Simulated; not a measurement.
## Effective band structure of LiHg3

Wanted: the spectral function A(k,E) of LiHg3 along the parent's path. Spin–orbit coupling is left out of the bands unless a step names it.

Program: an electronic-structure code. Level of theory: DFT, LDA, plane-wave PAW, default files, scalar-relativistic. Results are calculated unless marked as measured.

### 1. Set-up

The structure is hexagonal, space group P6_3/mmc (No. 194). Conventional cell: a = 6.526 Å, b = 6.526 Å, c = 4.710 Å, α = 90.00°, β = 90.00°, γ = 120.00°. Nearest to Hg lie 4 Li at 2.98 to 3.26 Å and 6 Hg at 3.05 to 3.16 Å. Nearest to Li lie 12 Hg at 2.98 to 3.26 Å. Farther neighbours are not listed.

### 2. Effective bands

The supercell folds the bands of 4 small cells together. Projecting each state on the small cell's wave vectors undoes that and gives the initial-state part of what angle-resolved photoemission maps, without matrix elements.

Input file input.yaml:

```yaml
crystal:
  lattice:
    - [6.5264294368, 0.0, 0.0]
    - [-3.2632147184, 5.6520536883, 0.0]
    - [0.0, 0.0, 4.7104625]
  atoms:
    - { symbol: Hg, position: [0.828101095, 0.171898905, 0.25] }
    - { symbol: Hg, position: [0.34379781, 0.171898905, 0.25] }
    - { symbol: Hg, position: [0.828101095, 0.65620219, 0.25] }
    - { symbol: Hg, position: [0.171898905, 0.828101095, 0.75] }
    - { symbol: Hg, position: [0.65620219, 0.828101095, 0.75] }
    - { symbol: Hg, position: [0.171898905, 0.34379781, 0.75] }
    - { symbol: Li, position: [0.3333333333, 0.6666666667, 0.25] }
    - { symbol: Li, position: [0.6666666667, 0.3333333333, 0.75] }
kpoints:
  mp_grid: { grid: [6, 6, 8] }
  band_path:
    path:
      - [[0.0, 0.0, 0.0], [0.5, 0.0, 0.0], [0.333333, 0.333333, 0.0], [0.0, 0.0, 0.0], [0.0, 0.0, 0.5], [0.5, 0.0, 0.5], [0.333333, 0.333333, 0.5], [0.0, 0.0, 0.5]]
      - [[0.5, 0.0, 0.5], [0.5, 0.0, 0.0]]
      - [[0.333333, 0.333333, 0.5], [0.333333, 0.333333, 0.0]]
    npoints: 5
scf:
  occupations: { method: fermi_dirac, width: 0.05 }
  n_extra_bands: 11
hamiltonian:
  xc: lda
  pseudopotentials: { kind: paw }
output:
  forces: true
  stress: true
  dos:
    projected: true
    de: 0.05
    e_range: [-30, 12]
    nscf_kmesh: { grid: [12, 12, 10] }
  fatbands: true
  eigenstates:
    kpoints:
      - [0.0, 0.0, 0.0]
      - [0.08333333, 0.0, 0.0]
      - [0.16666667, 0.0, 0.0]
      - [0.25, 0.0, 0.0]
      - [0.33333333, 0.0, 0.0]
      - [0.41666667, 0.0, 0.0]
      # [... 46 more points ...]
      - [-0.27777833, -0.444445, 0.5]
      - [-0.333334, -0.333334, 0.5]
    e_range: [-9.0, 4.0]
    unfold: { supercell_matrix: [[2, 0, 0], [0, 2, 0], [0, 0, 1]] }
  write_density: true
  write_potential: true
  elf: true
  volumetric_format: npy
```

Command:

```
$ dft run input.yaml --threads 4 --pin off --max-ram 10240MiB --backend cpu --events-out ev --progress --plain --runs-dir out
```

Numbers of over 12 decimals in the logs are rounded to 6 here.

The log of the run:

```text
scf.n_extra_bands = 11 over 63 filled bands (N_el = 126.0): the run solves 74 bands
Engine: dft, x86_64-unknown-linux-gnu
Pseudopotentials: kind: paw
Pseudopotential: Hg, paw, valence charge 20, recommended cutoff 420 eV (normal), Hg.paw
Pseudopotential: Li, paw, valence charge 3, recommended cutoff 420 eV (normal), Li.paw
Functional definition: SPW92
  exchange = slater_x
  correlation = pw_c
Crystal: 8 atoms, lattice volume = 173.758 Å³
Basis set: ecut = 420 eV, 3387 PW (Γ)
Bands: 74, of which v1, the nominal top of the filled ones, is band 63 counted from 1 (62 counted from 0)
Symmetry: 24 space group operations
Space group: P63/mmc (ITA 194), of the structure as read, at distance tolerance 5.6e-5 Å
k-points: 35 of 288
Non-local potential: Hg, projectors of the file, l = 0: 3, l = 1: 2, l = 2: 2, l = 3: 1
Non-local potential: Li, projectors of the file, l = 0: 3, l = 1: 2, l = 2: 1
PAW form: soft (Blöchl's): semilocal exchange-correlation on the pseudo side does not see the compensation charge
PAW frozen core: Hg, regenerated for the run's functional, and the local potential with it (the file was generated under x = pbe(κ = 0.804, μ = 0.219515), c = pbe(β = 0.066725))
PAW one-centre angular grid: Hg, 590 points (default); XC on 64 Gauss nodes
PAW one-centre angular grid: Li, 110 points (default); XC on 64 Gauss nodes
Initial density: superposition of atomic densities (neutral atoms: chi_scale 0, normalization atom), corrected by the library's trained network
Initial wavefunctions: pseudopotential atomic-orbital guess
Functional: x = slater, c = lda
SCF iter   1: F=—  HF=-81539.879816 eV  |F-HF|=—  |Δ(HF+E_count)|=         —  Δρ=5.41e-3  dr2=3.40e-2  ethr=1.77e-3  ⟨swp⟩=6.2  Hψ=8758  notcnv=0  defer=23
preconditioner: auto → Kerker (q_TF=auto, 2.586 Å⁻¹)  [metal: Δε(μ)=0.034 eV  Ē_g=10.054 eV  σ=0.050 eV  W_gap=0.17  n_scr=44 (ndim 8)  ℏωp=24.2 eV  f_vac=0.000  D(μ)=2.55/eV (n_scr^D=8)]
SCF iter   2: F=—  HF=-81539.866945 eV  |F-HF|=—  |Δ(HF+E_count)|=   1.29e-2  Δρ=2.64e-3  dr2=8.83e-3  ethr=2.70e-5  ⟨swp⟩=2.1  Hψ=4541  notcnv=0  defer=85
SCF iter   3: F=—  HF=-81539.863085 eV  |F-HF|=—  |Δ(HF+E_count)|=   3.86e-3  Δρ=6.08e-4  dr2=1.55e-3  ethr=7.01e-6  ⟨swp⟩=2.0  Hψ=3893  notcnv=0  defer=85
SCF iter   4: F=—  HF=-81539.862670 eV  |F-HF|=—  |Δ(HF+E_count)|=   4.15e-4  Δρ=1.96e-4  dr2=2.99e-4  ethr=1.23e-6  ⟨swp⟩=2.0  Hψ=2711  notcnv=0  defer=85
SCF iter   5: F=—  HF=-81539.862577 eV  |F-HF|=—  |Δ(HF+E_count)|=   9.24e-5  Δρ=8.65e-5  dr2=1.28e-5  ethr=2.37e-7  ⟨swp⟩=2.1  Hψ=3665  notcnv=0  defer=85
SCF iter   6: F=—  HF=-81539.862595 eV  |F-HF|=—  |Δ(HF+E_count)|=   1.75e-5  Δρ=2.07e-5  dr2=8.60e-7  ethr=1.01e-8  ⟨swp⟩=2.0  Hψ=3773  notcnv=0  defer=85
SCF iter   7: F=—  HF=-81539.862595 eV  |F-HF|=—  |Δ(HF+E_count)|=   1.93e-8  Δρ=6.90e-6  dr2=1.19e-7  ethr=6.83e-10  ⟨swp⟩=2.1  Hψ=3932  notcnv=0  defer=85
SCF iter   8: F=-81539.862595 eV  HF=-81539.862595 eV  |F-HF|=4.28e-9  |Δ(HF+E_count)|=   7.57e-9  Δρ=1.93e-6  dr2=9.90e-9  ethr=7.94e-11  ⟨swp⟩=12.3  Hψ=15585  notcnv=0
SCF 1 converged in 8 iterations: F = -81539.862595 eV  dr2 = 9.90e-9
  greatest PAW one-centre occupation: 1.000 electrons in one spin orbital (limit 2), on the Hg atom at site 4 (counted from 0), in its partial waves of l = 0
NSCF: frozen V_eff on 48 k-points
NSCF: frozen V_eff on 114 k-points
[...]
SCF converged after 8 iterations
Free energy (F): -81539.862595 eV
Harris-Foulkes:  -81539.862595 eV  (|F-HF|=4.28e-9)
Internal energy: -81539.842822 eV  (E = F + TS)
E sigma→0 (E₀):  -81539.852708 eV
Entropy (-TS):   -0.019773 eV (-2.472 meV/atom)
Fermi energy:    12.268312 eV
--- Per-component energies (eV) ---
  E_band       = -2771.828182
  E_kinetic    = 3668.359869
  E_local      = -17261.842233  (includes V_loc(G=0)·N_el)
  E_nonlocal   = 411.270732
  E_hartree    = 7360.660038
  E_xc         = -1336.432230
  E_vxc        = -1601.500696  (∫ρ·V_xc dr)
  E_paw        = -57966.840892  (= ΣΔE_a)
  E_vpaw       = -2709.448006  (= ΣTr[D̂ρ^β])
  E_aug_tail   = 0.005200  (compensation charges beyond the density's cutoff)
  E_ewald      = -16418.479864
  E_core_change = 3.456556  (= ΣΔE_core)
  E_smearing   = -0.019773  (= −TS)
  E_closure    = 0.000000  (closes the sum)
  Σ components = -81539.862595   (vs F -81539.862595, Δ=0.00e0)
--- Forces (eV/Å), atoms counted from 1 ---
  atom   1  Hg     0.04926294    -0.02844197     0.00000000
  atom   2  Hg    -0.04926294    -0.02844197     0.00000000
  atom   3  Hg     0.00000000     0.05688394     0.00000000
  atom   4  Hg    -0.04926294     0.02844197     0.00000000
  atom   5  Hg     0.04926294     0.02844197     0.00000000
  atom   6  Hg     0.00000000    -0.05688394     0.00000000
  atom   7  Li     0.00000000     0.00000000     0.00000000
  atom   8  Li    -0.00000000    -0.00000000     0.00000000
  max |Σ_I F_I| component: 1.39e-17 eV/Å
--- Stress (GPa, compression-positive) ---
       -4.651867      -0.000000       0.000000
       -0.000000      -4.651867       0.000000
        0.000000       0.000000      -4.644929
  P = ⅓ Tr σ = -4.6496 GPa (-46.496 kbar)
--- Band table (eV; the first three rows and the last of 35) ---
  k-point 0: bands = [... 59 lower, 9.4967, 9.4967, 9.9616, 10.5257, 11.4836, 14.4859, 16.4261, 16.4261, ... 7 higher]
  k-point 1: bands = [... 59 lower, 9.2765, 9.6552, 9.6552, 10.5928, 11.6854, 14.6033, 14.6033, 14.9573, ... 7 higher]
  k-point 2: bands = [... 59 lower, 9.3889, 10.1185, 10.1185, 10.7850, 11.7680, 12.9789, 12.9789, 14.3942, ... 7 higher]
  k-point 34: bands = [... 59 lower, 7.7404, 8.6785, 8.6785, 13.3291, 13.3291, 13.6968, 13.6968, 14.8554, ... 7 higher]
```

Wall time 21 s (4 threads of Intel Xeon Platinum 8488C (Sapphire Rapids), shared host); peak memory 1.1 GiB.

Numbers from this step:

```
free energy                                    : -81539.8626 eV
energy at zero smearing                        : -81539.8527 eV
smearing term TS                               : 0.01977 eV
Fermi energy                                   : 12.27 eV
symmetry operations                            : 24
pressure                                       : -4.650 GPa
zero of energy                                 : Fermi level
share of occupied states in no projected shell : 0.0327 of the occupied states in the window
DOS at the Fermi level                         : 2.491 states/eV/cell
```

A(k,E), total over k along the path and E. Zero: Fermi level.

Ten even steps from '_' (0.01 eV⁻¹) to '@' (4.79 eV⁻¹), each cell a mean:
```
________....____________::..______________________________::
________::______________::______________________..________::
..____....____________..__..________________________________
______....______..____..__..______________________________==
______..____________..____....____________________..____::==
____..____________....______::________________________..--..
__....________________..______::____________________::::::__
::..________________..________..::..________________::--____
__________________....______________________________..______
________________::--________________________________::..____
____________..::::__..____________________________..__..____
____________::..____..____________________________..________
____________..________..________________________....________
____________________________________..__________::__________
__________..__________________________________::..__________
________....____________..____________..____::::____________
........--::::::::::::::::::..........::::==--....::::::....
####**##**********##**++++****##########@@**====******++++==
####%%##**++++++++====++**############**##%%%%@@##******%%@@
--==******++++++######%%%%%%**++====++####%%%%##++++++++####
++========++++++======----==++==++++++====------==++++==--::
::::::..____________________..::::::::..____________________
```
Columns: k along the path (Å⁻¹) from 0 to 5.46 (not evenly spaced); rows upwards: E (eV) from -8.70 to 3.35.

The electronic bands at the labelled points (eV, zero at the Fermi level; # counts the bands kept):

| point | #34 | #35 | #36 | #37 | #38 | #39 | #40 | #41 |
| --- | --- | --- | --- | --- | --- | --- | --- | --- |
| Γ | -2.78 | -2.78 | -2.31 | -1.75 | -0.79 | 2.21 | 4.15 | 4.15 |
| 0.40 of the way | -3.41 | -1.81 | -1.19 | -0.43 | -0.22 | 2.35 | 3.22 | 3.26 |
| M | -3.96 | -0.16 | 0.13 | 0.98 | 1.37 | 1.66 | 1.66 | 2.37 |
| 0.40 of the way | -3.03 | -0.72 | 0.48 | 0.93 | 1.07 | 1.46 | 2.34 | 2.77 |
| K | -1.69 | -1.69 | 0.25 | 0.69 | 1.42 | 1.90 | 1.90 | 3.02 |
| 0.40 of the way | -2.50 | -1.90 | 0.09 | 0.22 | 1.38 | 1.89 | 2.55 | 2.73 |
| Γ | -2.78 | -2.78 | -2.31 | -1.75 | -0.79 | 2.21 | 4.15 | 4.15 |
| 0.60 of the way | -2.73 | -1.89 | -1.89 | -1.38 | -0.54 | 0.13 | 0.13 | 1.57 |
| A | -1.71 | -1.71 | -1.71 | -0.89 | -0.89 | -0.41 | -0.41 | -0.41 |
| 0.40 of the way | -3.00 | -2.13 | -2.13 | -0.83 | -0.83 | 0.48 | 0.48 | 1.09 |
| L | -4.66 | -2.51 | -2.51 | -0.87 | -0.87 | 2.60 | 2.60 | 3.73 |
| 0.40 of the way | -4.60 | -2.95 | -2.95 | -0.27 | -0.27 | 2.21 | 2.21 | 3.45 |
| H | -4.53 | -3.59 | -3.59 | 1.06 | 1.06 | 1.42 | 1.42 | 2.58 |
| 0.40 of the way | -3.81 | -2.92 | -2.92 | -0.02 | -0.02 | 0.84 | 0.84 | 2.95 |
| A | -1.71 | -1.71 | -1.71 | -0.89 | -0.89 | -0.41 | -0.41 | -0.41 |
| jump to L | -4.66 | -2.51 | -2.51 | -0.87 | -0.87 | 2.60 | 2.60 | 3.73 |
| 0.60 of the way | -3.73 | -2.04 | -0.61 | -0.28 | 1.33 | 1.67 | 2.11 | 2.84 |
| M | -3.96 | -0.16 | 0.13 | 0.98 | 1.37 | 1.66 | 1.66 | 2.37 |
| jump to H | -4.53 | -3.59 | -3.59 | 1.06 | 1.06 | 1.42 | 1.42 | 2.58 |
| 0.40 of the way | -2.92 | -2.43 | -2.43 | 0.34 | 0.34 | 1.20 | 2.85 | 2.85 |
| K | -1.69 | -1.69 | 0.25 | 0.69 | 1.42 | 1.90 | 1.90 | 3.02 |

Of the projections kept (Hg s, Hg d, Li s, not projected), the largest for each band there; the rest of the weight can lie on other orbitals:

| point | #34 | #35 | #36 | #37 | #38 | #39 | #40 | #41 |
| --- | --- | --- | --- | --- | --- | --- | --- | --- |
| Γ | Hg s 0.73 | Hg s 0.73 | Hg s 0.70 | not projected 0.53 | not projected 1.00 | Li s 0.50 | not projected 0.78 | not projected 0.78 |
| M | Hg s 0.65 | Hg s 0.91 | Hg s 0.85 | not projected 0.99 | not projected 0.99 | not projected 0.51 | not projected 0.97 | not projected 0.68 |
| K | Hg s 0.85 | Hg s 0.85 | not projected 0.99 | Hg s 0.94 | not projected 0.99 | not projected 0.99 | not projected 0.99 | Li s 0.40 |
| Γ | Hg s 0.73 | Hg s 0.73 | Hg s 0.70 | not projected 0.53 | not projected 1.00 | Li s 0.50 | not projected 0.78 | not projected 0.78 |
| A | Hg s 0.72 | Hg s 0.72 | Hg s 0.72 | not projected 0.92 | not projected 0.92 | not projected 0.82 | not projected 0.82 | not projected 0.82 |
| L | Hg s 0.59 | Hg s 0.76 | Hg s 0.76 | Li s 0.46 | Li s 0.46 | not projected 0.87 | not projected 0.87 | not projected 0.67 |

Peaks of A(k,E) at the labelled points: for each region the eleven nearest the zero at most, each over 6 % of that point's highest, and the highest may be left out; weight and spread sum the levels within three half widths or 0.3 eV, so near peaks share levels. Peaks of the spectral function, the first 40 of 42 rows:

| point | weight on | E (eV) | A (1/eV) | weight near the peak | rms spread of levels (eV) |
| --- | --- | --- | --- | --- | --- |
| Γ | total | -7.84 | 3.797 | 2.473 | 0.138 |
| Γ | total | -6.64 | 5.224 | 4.898 | 0.238 |
| Γ | total | -6.22 | 4.348 | 4.034 | 0.201 |
| Γ | total | -2.3 | 0.696 | 0.304 | 0 |
| Γ | total | -0.78 | 2.066 | 0.964 | 0 |
| Γ | total | 2.22 | 1.087 | 0.507 | 0 |
| M | total | -7.82 | 3.923 | 2.842 | 0.153 |
| M | total | -7.58 | 3.477 | 3.483 | 0.241 |
| M | total | -7.24 | 2.388 | 2.086 | 0.267 |
| M | total | -6.5 | 3.507 | 3.361 | 0.224 |
| M | total | -6.28 | 3.527 | 2.989 | 0.214 |
| M | total | -3.18 | 1.572 | 1.3 | 0.208 |
| M | total | -2.78 | 1.641 | 1.3 | 0.208 |
| M | total | -2.32 | 0.729 | 0.232 | 0 |
| M | total | -1.74 | 0.773 | 0.321 | 0 |
| M | total | 2.22 | 0.357 | 0.164 | 0 |
| K | total | -7.64 | 3.861 | 3.623 | 0.214 |
| K | total | -7.32 | 4.236 | 3.614 | 0.248 |
| K | total | -6.98 | 2.595 | 2.278 | 0.212 |
| K | total | -6.26 | 4.119 | 2.991 | 0.148 |
| K | total | -6.2 | 4.121 | 3.237 | 0.189 |
| K | total | -1.68 | 3.286 | 1.536 | 0 |
| K | total | 0.26 | 1.96 | 0.918 | 0.039 |
| K | total | 3.02 | 0.637 | 0.293 | 0 |
| A | total | -7.54 | 5.633 | 2.83 | 0.073 |
| A | total | -6.76 | 4.407 | 4.017 | 0.241 |
| A | total | -6.38 | 6.222 | 5.388 | 0.24 |
| L | total | -7.72 | 3.927 | 2.904 | 0.183 |
| L | total | -6.8 | 3.95 | 2.661 | 0.218 |
| L | total | -6.38 | 2.692 | 4.204 | 0.34 |
| L | total | -6.06 | 4.183 | 2.686 | 0.164 |
| L | total | -1.7 | 2.818 | 1.286 | 0 |
| L | total | -0.88 | 1.722 | 0.65 | 0 |
| L | total | -0.4 | 2.912 | 1.294 | 0 |
| H | total | -7.56 | 4.895 | 2.504 | 0.128 |
| H | total | -6.9 | 6.144 | 4.269 | 0.173 |
| H | total | -6.08 | 2.152 | 0.978 | 0.089 |
| H | total | -4.78 | 0.436 | 0.171 | 0.081 |
| H | total | -3.6 | 0.746 | 0.33 | 0 |
| H | total | 1.06 | 4.373 | 3.242 | 0.182 |

The DOS has structure finer than the step of the table below, so its rows give means over 0.5 eV, whole bins alone (the curve runs from -10.2 to 4.58 eV). Peaks (eV: height): total -7.53: 41.2, -6.83: 41.5, -6.22: 32.4; Hg 5d -7.53: 39.1, -6.62: 40.0, -6.22: 31.6; Hg 6s -7.83: 3.61, -5.12: 1.30, -4.42: 1.62, -3.12: 1.87; Hg 6p* 1.68: 1.66, 2.27: 1.93, 2.77: 2.02, 4.08: 2.67; Li 2s -6.83: 0.440, -0.62: 0.512, 2.77: 0.388, 4.17: 0.442.

* holds the states left over by the projection beside any projected weight of its own, shared among the starred shells. Table of DOS by E, zero at the Fermi level; means over each step; values in states/eV/cell:

| E (eV) | total | Hg 5d | Hg 6s | Hg 6p* | Li 2s | Li 2p* |
| --- | --- | --- | --- | --- | --- | --- |
| -9.5 | 0 | 0 | 0 | 0 | 0 | 0 |
| -9.0 | 0.0127 | 2.3e-4 | 0.00925 | 1.9e-5 | 0.00317 | 5.0e-6 |
| -8.5 | 0.732 | 0.0673 | 0.522 | 0.00187 | 0.141 | 3.3e-4 |
| -8.0 | 12.5 | 10.1 | 2.14 | 0.0203 | 0.229 | 0.00501 |
| -7.5 | 35.3 | 33.2 | 1.81 | 0.0802 | 0.183 | 0.0235 |
| -7.0 | 26.1 | 24.9 | 0.871 | 0.0894 | 0.272 | 0.0269 |
| -6.5 | 32.4 | 31.6 | 0.602 | 0.0818 | 0.155 | 0.0251 |
| -6.0 | 16.9 | 16.1 | 0.605 | 0.0346 | 0.150 | 0.0100 |
| -5.5 | 2.14 | 1.05 | 0.882 | 0.0253 | 0.178 | 0.00681 |
| -5.0 | 2.01 | 0.614 | 1.17 | 0.0423 | 0.173 | 0.0124 |
| -4.5 | 1.99 | 0.467 | 1.30 | 0.0626 | 0.143 | 0.0193 |
| -4.0 | 1.87 | 0.348 | 1.31 | 0.0844 | 0.0985 | 0.0269 |
| -3.5 | 2.10 | 0.286 | 1.49 | 0.126 | 0.155 | 0.0408 |
| -3.0 | 2.32 | 0.266 | 1.66 | 0.170 | 0.167 | 0.0554 |
| -2.5 | 1.87 | 0.164 | 1.33 | 0.194 | 0.117 | 0.0639 |
| -2.0 | 2.00 | 0.134 | 1.35 | 0.287 | 0.126 | 0.0949 |
| -1.5 | 1.86 | 0.101 | 1.25 | 0.307 | 0.0967 | 0.102 |
| -1.0 | 2.13 | 0.0745 | 0.880 | 0.591 | 0.388 | 0.196 |
| -0.5 | 2.49 | 0.0666 | 0.669 | 0.960 | 0.476 | 0.319 |
| 0.0 | 2.42 | 0.0568 | 0.494 | 1.13 | 0.356 | 0.377 |
| 0.5 | 2.63 | 0.0536 | 0.433 | 1.39 | 0.300 | 0.462 |
| 1.0 | 2.43 | 0.0441 | 0.408 | 1.31 | 0.233 | 0.437 |
| 1.5 | 2.72 | 0.0427 | 0.403 | 1.53 | 0.230 | 0.510 |
| 2.0 | 2.58 | 0.0345 | 0.331 | 1.52 | 0.188 | 0.506 |
| 2.5 | 2.67 | 0.0327 | 0.327 | 1.53 | 0.265 | 0.510 |
| 3.0 | 3.14 | 0.0331 | 0.337 | 1.83 | 0.329 | 0.609 |
| 3.5 | 3.07 | 0.0287 | 0.271 | 1.81 | 0.355 | 0.602 |
| 4.0 | 3.80 | 0.0310 | 0.249 | 2.33 | 0.413 | 0.776 |

This run's widths, added to any smearing of the DOS itself: Gaussian 0.1 eV, Lorentzian 0.1 eV plus 0.03 an eV of depth. Table of intensity by binding energy, zero at the Fermi level; values in % of the maximum within 13 eV:

| binding energy (eV) | 21.2 eV | 150 eV | 400 eV | 1486.7 eV | 5414.7 eV |
| --- | --- | --- | --- | --- | --- |
| -1.0 | 0.210 | 0.182 | 0.201 | 0.177 | 0.189 |
| -0.5 | 0.293 | 0.224 | 0.258 | 0.214 | 0.236 |
| 0.0 | 2.00 | 0.681 | 1.01 | 0.547 | 0.796 |
| 0.5 | 3.72 | 1.29 | 1.97 | 0.947 | 1.47 |
| 1.0 | 3.06 | 1.41 | 2.26 | 1.08 | 1.67 |
| 1.5 | 2.16 | 1.56 | 2.81 | 1.37 | 2.13 |
| 2.0 | 2.34 | 1.78 | 3.09 | 1.57 | 2.36 |
| 2.5 | 2.34 | 1.96 | 3.23 | 1.76 | 2.51 |
| 3.0 | 3.03 | 2.63 | 4.19 | 2.37 | 3.29 |
| 3.5 | 3.17 | 2.85 | 4.25 | 2.60 | 3.44 |
| 4.0 | 3.45 | 3.27 | 4.50 | 3.07 | 3.80 |
| 4.5 | 4.54 | 4.32 | 5.52 | 4.10 | 4.81 |
| 5.0 | 6.35 | 6.10 | 7.14 | 5.88 | 6.50 |
| 5.5 | 11.9 | 11.6 | 12.4 | 11.4 | 11.9 |
| 6.0 | 53.3 | 53.2 | 53.4 | 53.1 | 53.3 |
| 6.5 | 91.1 | 91.1 | 91.1 | 91.1 | 91.1 |
| 7.0 | 79.8 | 79.6 | 79.9 | 79.5 | 79.7 |
| 7.5 | 92.7 | 92.8 | 93.6 | 92.7 | 93.2 |
| 8.0 | 36.8 | 36.8 | 38.1 | 36.6 | 37.3 |
| 8.5 | 7.84 | 7.67 | 8.18 | 7.54 | 7.85 |
| 9.0 | 3.28 | 3.25 | 3.36 | 3.22 | 3.29 |
| 9.5 | 1.87 | 1.87 | 1.91 | 1.86 | 1.88 |
| 10.0 | 1.23 | 1.23 | 1.26 | 1.22 | 1.24 |

Maxima picked by a test of local sharpness, so broad peaks and shoulders can be missing; peaks within 0.45 eV of a curve's cut are left out. Valence peaks, by row:

| photon energy (eV) | binding energy (eV) | height (% of the maximum within 13 eV) | main shell | its share (%) |
| --- | --- | --- | --- | --- |
| 21.2 | 7.55 | 93.29 | Hg 5d | 98.47 |
| 21.2 | 6.7 | 100 | Hg 5d | 98.9 |
| 150 | 7.55 | 93.46 | Hg 5d | 98.76 |
| 150 | 6.7 | 100 | Hg 5d | 99.36 |
| 400 | 7.55 | 94.41 | Hg 5d | 97.02 |
| 400 | 6.7 | 100 | Hg 5d | 98.61 |
| 1487 | 7.55 | 93.36 | Hg 5d | 99.08 |
| 1487 | 6.7 | 100 | Hg 5d | 99.58 |
| 5415 | 7.55 | 93.91 | Hg 5d | 98.04 |
| 5415 | 6.7 | 100 | Hg 5d | 99.12 |

Sums over each group's atoms; left-over states aren't shared out by site. Site centres, by row:

| group | element | shell | occupied states | centre of occupied part (eV) | centre up to the window's top (eV) |
| --- | --- | --- | --- | --- | --- |
| Hg1 | Hg | 6s | 10.06 | -4.473 | -3.59 |
| Hg1 | Hg | 5d | 59.75 | -6.874 | -6.848 |
| Li7 | Li | 2s | 1.723 | -3.919 | -1.035 |

(Continued in part 2 of 2.)

[Logs are printed without paths, hosts, clocks, repeated set-up lines and the standing remarks that a program may print on its own settings, such as how far it seeks lower states.]

[Hosts, paths, dates, database ids (printed as entryN), source tags and the programs' standing remarks are cut or masked in the printed files.]

[Maps of the electrostatic potential energy from the program leave out the sawtooth potential of an applied field or a dipole correction, so their vacuum need not be flat; work functions include it.]
